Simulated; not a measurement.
# Sc (P6_3/mmc): coupling and resistivity by level of theory, part 4 of 5

Each step names its level of theory.

So far, coupling constant λ: step 4 (electron–phonon run: LDA at its own relaxed cell) 0.551; step 6 (electron–phonon run: PBEsol at its own relaxed cell) 0.439; step 7 (electron–phonon run: the database cell, unrelaxed, PBE) 0.483; step 9 (electron–phonon run: PseudoDojo files, PBE PseudoDojo norm-conserving) 0.440. Also resistivity at 300 K (μΩ cm): step 4 52.0; step 6 44.0; step 7 58.5; step 9 48.6.

## Step 10: Electron–phonon run: finite displacements

Finite displacements in a supercell are the other road to force constants and couplings; here with the base functional.

This step: DFT PBE, scalar-relativistic, plane waves, PAW.

Contents of input.yaml:

```yaml
crystal:
  lattice:
    - [3.3192864462, 0.0, 0.0]
    - [-1.6596432231, 2.8745863848, 0.0]
    - [0.0, 0.0, 5.1607353771]
  atoms:
    - { symbol: Sc, position: [0.3333333333, 0.6666666667, 0.25] }
    - { symbol: Sc, position: [0.6666666667, 0.3333333333, 0.75] }
kpoints:
  mp_grid: { grid: [9, 9, 4] }
hamiltonian:
  xc: pbe
scf:
  occupations: { method: methfessel_paxton, width: 0.2 }
output:
  eigenvalues: true
phonons:
  method: fd
  supercell: [3, 3, 1]
  temperatures: { t_max: 1000, t_step: 50 }
  qpath:
    path:
      - [[0.0, 0.0, 0.0], [0.5, 0.0, 0.0], [0.33333333, 0.33333333, 0.0], [0.0, 0.0, 0.0], [0.0, 0.0, 0.5], [0.5, 0.0, 0.5], [0.33333333, 0.33333333, 0.5], [0.0, 0.0, 0.5]]
      - [[0.5, 0.0, 0.5], [0.5, 0.0, 0.0]]
      - [[0.33333333, 0.33333333, 0.5], [0.33333333, 0.33333333, 0.0]]
    npoints: 10
  electrical_resistivity:
    mesh: [12, 12, 8]
    temperatures: [20.0, 50.0, 80.0, 100.0, 150.0, 200.0, 273.0, 300.0, 400.0, 500.0, 600.0, 800.0]
  superconductivity: { mesh: [12, 12, 8], eliashberg_equations: false }
```

Launch:

```bash
dft run input.yaml --threads 4 --pin off --max-ram 10240MiB --backend cpu --events-out ev --progress --plain --runs-dir out
```

Numbers of over 12 decimals in the logs are rounded to 6 here.

The log of the run:

```text
[...]
Crystal: 18 atoms, lattice volume = 443.174 Å³
Basis set: ecut = 420 eV, 8645 PW (Γ), exchange–correlation on 144×144×72 points (8 copies of the dense FFT grid, shifted against one another)
Bands: 135, of which v1, the nominal top of the filled ones, is band 99 counted from 1 (98 counted from 0)
Symmetry: 216 space group operations
k-points: 9 of 36
[...]
SCF iter   1: F=—  HF=-38444.654175 eV  |F-HF|=—  |Δ(HF+E_count)|=         —  Δρ=6.00e-8  dr2=4.98e-12  ethr=1.00e-12  ⟨swp⟩=3.0  Hψ=3101  notcnv=0
[...]
SCF iter   2: F=-38444.654175 eV  HF=-38444.654175 eV  |F-HF|=7.28e-12  |Δ(HF+E_count)|=  7.28e-12  S|Δr|=    0.00e0  Δρ=3.35e-8  dr2=1.87e-12  ethr=1.00e-12  ⟨swp⟩=2.4  Hψ=2168  notcnv=0
SCF 1 converged in 2 iterations: F = -38444.654175 eV  dr2 = 1.87e-12
[...]
Symmetry: 1 space group operations
k-points: 19 of 36 (time reversal used)
iter 1 solved again at ethr=4.96e-8 eV; its pass at ethr=3.10e-3 eV (dr2=9.81e-5 eV) is discarded
[...]
SCF iter   7: F=-38444.654159 eV  HF=-38444.654159 eV  |F-HF|=0.00e0  |Δ(HF+E_count)|=  1.46e-11  S|Δr|=    0.00e0  Δρ=1.86e-8  dr2=3.32e-12  ethr=1.00e-12  ⟨swp⟩=5.6  Hψ=8909  notcnv=0
SCF 2 converged in 7 iterations: F = -38444.654159 eV  dr2 = 3.32e-12
[...]
Crystal: 2 atoms, lattice volume = 49.242 Å³
Basis set: ecut = 420 eV, 965 PW (Γ), exchange–correlation on 48×48×72 points (8 copies of the dense FFT grid, shifted against one another)
Bands: 15, of which v1, the nominal top of the filled ones, is band 11 counted from 1 (10 counted from 0)
Symmetry: 24 space group operations
k-points: 36 of 324
[...]
SCF iter   1: F=—  HF=-4271.629225 eV  |F-HF|=—  |Δ(HF+E_count)|=         —  Δρ=2.40e-3  dr2=2.43e-3  ethr=1.77e-3  ⟨swp⟩=3.1  Hψ=1987  notcnv=0
[...]
SCF iter   7: F=-4271.628242 eV  HF=-4271.628242 eV  |F-HF|=9.09e-13  |Δ(HF+E_count)|=  1.52e-10  S|Δr|=    0.00e0  Δρ=6.92e-8  dr2=9.48e-13  ethr=1.00e-12  ⟨swp⟩=2.0  Hψ=1077  notcnv=0
SCF 3 converged in 7 iterations: F = -4271.628242 eV  dr2 = 9.48e-13
[...]
SCF converged after 2 iterations
[...]
Free energy (F): -38444.654175 eV
[...]
Internal energy: -38444.702705 eV  (E = F + TS)
E sigma→0 (E₀):  -38444.666307 eV
Entropy (-TS):   0.048530 eV (2.696 meV/atom)
Fermi energy:    9.261590 eV
[...]
--- Band table (eV; the first three rows and the last of 9) ---
  k-point 0: bands = [... 95 lower, 8.8381, 8.8381, 8.8381, 8.8381, 8.8381, 9.3181, 9.3181, 9.3181, ... 32 higher]
  k-point 1: bands = [... 95 lower, 9.0260, 9.0260, 9.0260, 9.0260, 9.0260, 9.4724, 9.4724, 9.4724, ... 32 higher]
  k-point 2: bands = [... 95 lower, 9.4792, 9.4792, 9.4792, 9.4792, 9.4792, 9.4792, 9.4792, 9.4792, ... 32 higher]
  k-point 8: bands = [... 95 lower, 9.3909, 9.4326, 9.4326, 9.4326, 9.4326, 9.4326, 9.4326, 9.8782, ... 32 higher]
--- Phonons: 1 displaced member + reference (amplitude 0.0025 Å, Σ member SCF iterations 7) ---
  symmetry images taken by strict's conditions (phonons.symmetry_images: auto; settled by the scattering of the electrons by the phonons, which is asked for)
  ASR residual: 7.360e-6 → 0.000e0 eV/Å²; symmetrization residual: 9.117e-6 eV/Å²
  largest component of a force at the reference: 3.1e-18 eV/Å
  ASR residual per site (eV/Å²): 7.36e-6 7.36e-6
  Γ frequencies (cm⁻¹): 0.00 0.00 0.00 143.46 143.46 231.01
[...]
--- Electrical resistivity: potentials and phonons of a 3×3×1 supercell ---
[...]
at the Fermi level of each mesh (of a tensor a third of its trace):
[...]
12×12×8                     1.9841              3.6985    0.4395    0.4903          19.956
          6×6×4                     1.6369              3.1124    0.3707    0.4373          20.341
  resistivity on the deck's mesh, µΩ·cm:
[...]
20.00     9.6048e-3              no     1.1496e-2     1.1496e-2     5.8219e-3       1.8372e-2         2.1468e-2
     50.00      1.0657e0              no      1.3286e0      1.3286e0     5.3984e-1        1.6987e0          1.2338e0
     80.00      5.3208e0              no      6.6380e0      6.6380e0      2.6864e0        6.7299e0          5.4476e0
    100.00      9.2833e0              no      1.1577e1      1.1577e1      4.6952e0        1.0790e1          9.1449e0
    150.00      1.9687e1              no      2.4541e1      2.4541e1      9.9784e0        2.1164e1          1.8714e1
    200.00      2.9600e1              no      3.6876e1      3.6876e1      1.5049e1        3.1280e1          2.7883e1
    273.00      4.3412e1              no      5.4005e1      5.4005e1      2.2227e1        4.5711e1          4.0731e1
    300.00      4.8413e1              no      6.0186e1      6.0186e1      2.4866e1        5.0997e1          4.5392e1
    400.00      6.6663e1              no      8.2639e1      8.2639e1      3.4711e1        7.0455e1          6.2408e1
    500.00      8.4611e1              no      1.0454e2      1.0454e2      4.4755e1        8.9773e1          7.9115e1
    600.00      1.0230e2              no      1.2594e2      1.2594e2      5.5031e1        1.0896e2          9.5520e1
    800.00      1.3696e2              no      1.6730e2      1.6730e2      7.6280e1        1.4692e2          1.2742e2
[...]
vibrations of 9 cells: unjudged by the run; compare a larger repeat
[...]
--- Superconductivity: potentials and phonons of a 3×3×1 supercell ---
[...]
mesh         λ    ħω_log (meV)  μ* declared at (meV)
        12×12×8    0.4395          19.956               21.108
          6×6×4    0.3707          20.341               21.307
  λ by the species' shares of the modes' patterns: Sc 0.4395
[...]
0.08      2.292         2.333             -             -             -             -              -
      0.10      1.597         1.623             -             -             -             -              -
      0.12      1.044         1.059             -             -             -             -              -
      0.13      0.819         0.831             -             -             -             -              -
      0.14      0.628         0.637             -             -             -             -              -
      0.16      0.338         0.343             -             -             -             -              -
      0.20      0.059         0.060             -             -             -             -              -
[...]
vibrations of 9 cells: unjudged by the run; compare a larger repeat
[...]
```

Wall time 53 s (4 threads of Arm Neoverse V2, shared host); peak memory 2 GiB; 3.3 min of CPU time.

This step gave:

* volume per atom: 24.62 Å³
* zero point energy: 0.06299 eV/cell
* highest frequency, solved or plainly interpolated: 231 cm⁻¹
* resistivity at 300 K: 48.41 μΩ cm, mean of the axes
* coupling constant λ: 0.4395
* density of states at the Fermi level: 1.984 states/eV a spin and cell
* transport coupling constant λ_tr: 0.4748, 0.4748, 0.5214 (xx, yy, zz)
* Drude plasma energy: 2.961, 2.961, 4.848 eV (xx, yy, zz)
* coupling λ by branch: 0.0739, 0.0891, 0.0668, 0.0797, 0.0654, 0.0647 (branches by rank of frequency)

The Eliashberg function α²F has structure finer than the step of the table below, so its rows give means over 1 meV, whole bins alone (the curve runs from 0.112 to 28.5 meV). Peaks (meV: height): α²F 22.3: 0.751, 25.6: 0.743; α²F tr 22.3: 0.981, 25.6: 1.05.

Eliashberg function α²F against phonon energy; means over each step:

```csv
phonon energy (meV),α²F,α²F tr
2,4.9e-5,0
3,2.7e-4,5.9e-5
4,9.9e-4,2.2e-4
5,0.00230,5.8e-4
6,0.00435,0.00123
7,0.00741,0.00247
8,0.0109,0.00436
9,0.0148,0.00683
10,0.0198,0.0102
11,0.0264,0.0150
12,0.0361,0.0223
13,0.0485,0.0333
14,0.0655,0.0501
15,0.0958,0.0802
16,0.131,0.122
17,0.192,0.191
18,0.257,0.266
19,0.303,0.338
20,0.351,0.421
21,0.378,0.466
22,0.489,0.622
23,0.412,0.495
24,0.441,0.534
25,0.497,0.640
26,0.549,0.737
27,0.145,0.152
28,0.0482,0.0310
```

Resistivity, by row:

```csv
T (K),ρ_xx (μΩ cm),ρ_yy,ρ_zz,"ρ by Ziman's lowest order, mean","ρ by relaxation times, mean",within 2 % of the coarser mesh
20,0.0115,0.0115,0.005822,0.01837,0.02147,no
50,1.329,1.329,0.5398,1.699,1.234,no
80,6.638,6.638,2.686,6.73,5.448,no
100,11.58,11.58,4.695,10.79,9.145,no
150,24.54,24.54,9.978,21.16,18.71,no
200,36.88,36.88,15.05,31.28,27.88,no
273,54.01,54.01,22.23,45.71,40.73,no
300,60.19,60.19,24.87,51,45.39,no
400,82.64,82.64,34.71,70.46,62.41,no
500,104.5,104.5,44.75,89.77,79.12,no
600,125.9,125.9,55.03,109,95.52,no
800,167.3,167.3,76.28,146.9,127.4,no
```

By its own test the run is not converged in the mesh. λ = 0.440 and 48.4 μΩ cm at 300 K. This session holds no earlier run at the same level of theory and cell to set it against. The run's own test puts 50 % between its two finest meshes on the component of the resistivity at 300 K that moves most, so it is not converged. By the run's own test λ moves by 16 % between its two finest scattering meshes.

## Step 11: Tight relaxation (r2SCAN, PAW)

The cell is relaxed at this level, with tight thresholds.

This step: DFT r2SCAN, scalar-relativistic, plane waves, PAW.

Contents of input.yaml:

```yaml
crystal:
  lattice:
    - [3.3196259682, 0.0, 0.0]
    - [-1.6598129841, 2.8748804195, 0.0]
    - [0.0, 0.0, 5.1634992892]
  atoms:
    - { symbol: Sc, position: [0.3333333333, 0.6666666667, 0.25] }
    - { symbol: Sc, position: [0.6666666667, 0.3333333333, 0.75] }
kpoints:
  mp_grid: { grid: [12, 12, 6] }
hamiltonian:
  xc: r2scan
scf:
  occupations: { method: methfessel_paxton, width: 0.2 }
output:
  forces: true
  stress: true
  eigenvalues: true
relax:
  adjacent_minimum: "off"
  f_tol: 0.001
  max_steps: 60
  cell: { stress_tol: 0.01 }
```

The log of the run:

```text
[the first part of the log is left out]
  E_vxc        = -282.151555  (∫ρ·V_xc dr)
  E_paw        = -1927.803155  (= ΣΔE_a)
  E_vpaw       = -242.587074  (= ΣTr[D̂ρ^β])
  E_aug_tail   = 0.000010  (compensation charges beyond the density's cutoff)
  E_vtau       = 18.608809  (kinetic-family band-sum trace: ∫τ·v_τ [+ j·A + Jᵃ·Aᵃ] dr)
  E_ewald      = -1722.823496
  E_core_change = -0.476984  (= ΣΔE_core)
  E_smearing   = -0.005662  (= −TS)
  E_closure    = -0.000000  (closes the sum)
  Σ components = -4281.142993   (vs F -4281.142993, Δ=0.00e0)
[...]
--- Stress (GPa, compression-positive) ---
        0.002666      -0.000000       0.000000
        0.000000       0.002666      -0.000000
        0.000000      -0.000000       0.003873
  P = ⅓ Tr σ = 0.0031 GPa (0.031 kbar)
--- Band table (eV; the first three rows and the last of 76) ---
[...]
--- Relaxed structure (4 steps of the walk, 4 accepted, 1 SCFs on fresh bases) ---
[...]
cell:  # Å, volume = 49.7935 Å³
    - [3.329633, 0, 0]
    - [-1.664816, 2.883547, 3.9421371804093445e-19]
    - [0, 7.080371896800067e-19, 5.186199]
  atoms:
    - { symbol: Sc, position: [0.333333, 0.666667, 0.25] }
    - { symbol: Sc, position: [0.666667, 0.333333, 0.75] }
```

It took 7.8 s on 4 threads; peak memory 0.5 GiB.

Relaxation path:

```csv
step,energy less that of the first step (eV),largest force component (eV/Å),pressure (GPa),volume (Å³)
1,0.0000,0.0000,0.58,49.28
2,-0.0005,0.0000,-0.17,49.95
3,-0.0006,0.0000,0.00,49.80
4,-0.0006,0.0000,0.00,49.79
5,-0.0009,0.0000,0.00,49.79
```

The log counts 1 steps on a newly chosen plane-wave basis, not all of them marked here; energy and pressure can jump at such steps.

```csv
"conventional cell, symmetrised",before,after,change
a (Å),3.320,3.330,+0.3 %
b (Å),3.320,3.330,+0.3 %
c (Å),5.163,5.186,+0.4 %
volume (Å³/atom),24.64,24.90,+1.0 %
```

The relaxed structure:

```cif
data_structure
_symmetry_space_group_name_H-M 'P 1'
_symmetry_Int_Tables_number 1
_cell_length_a 3.3296
_cell_length_b 3.3296
_cell_length_c 5.1862
_cell_angle_alpha 90.000
_cell_angle_beta 90.000
_cell_angle_gamma 120.000
_cell_volume 49.79
loop_
_atom_site_label
_atom_site_type_symbol
_atom_site_fract_x
_atom_site_fract_y
_atom_site_fract_z
_atom_site_occupancy
Sc1 Sc 0.33333 0.66667 0.25000 1
Sc2 Sc 0.66667 0.33333 0.75000 1
```

Numbers from this step:

| Property | Result |
| --- | --- |
| pressure | 0.003068 GPa |
| volume per atom | 24.90 Å³ |

The largest force is now zero by symmetry and the largest stress component 0.0039 GPa, small enough for phonons.

(Part 4 of 5 ends here.)

[Logs are printed without paths, hosts, clocks, repeated set-up lines and the standing remarks that a program may print on its own settings, such as how far it seeks lower states.]

[Hosts, paths, dates, database ids (printed as entryN), source tags and the programs' standing remarks are cut or masked in the printed files.]
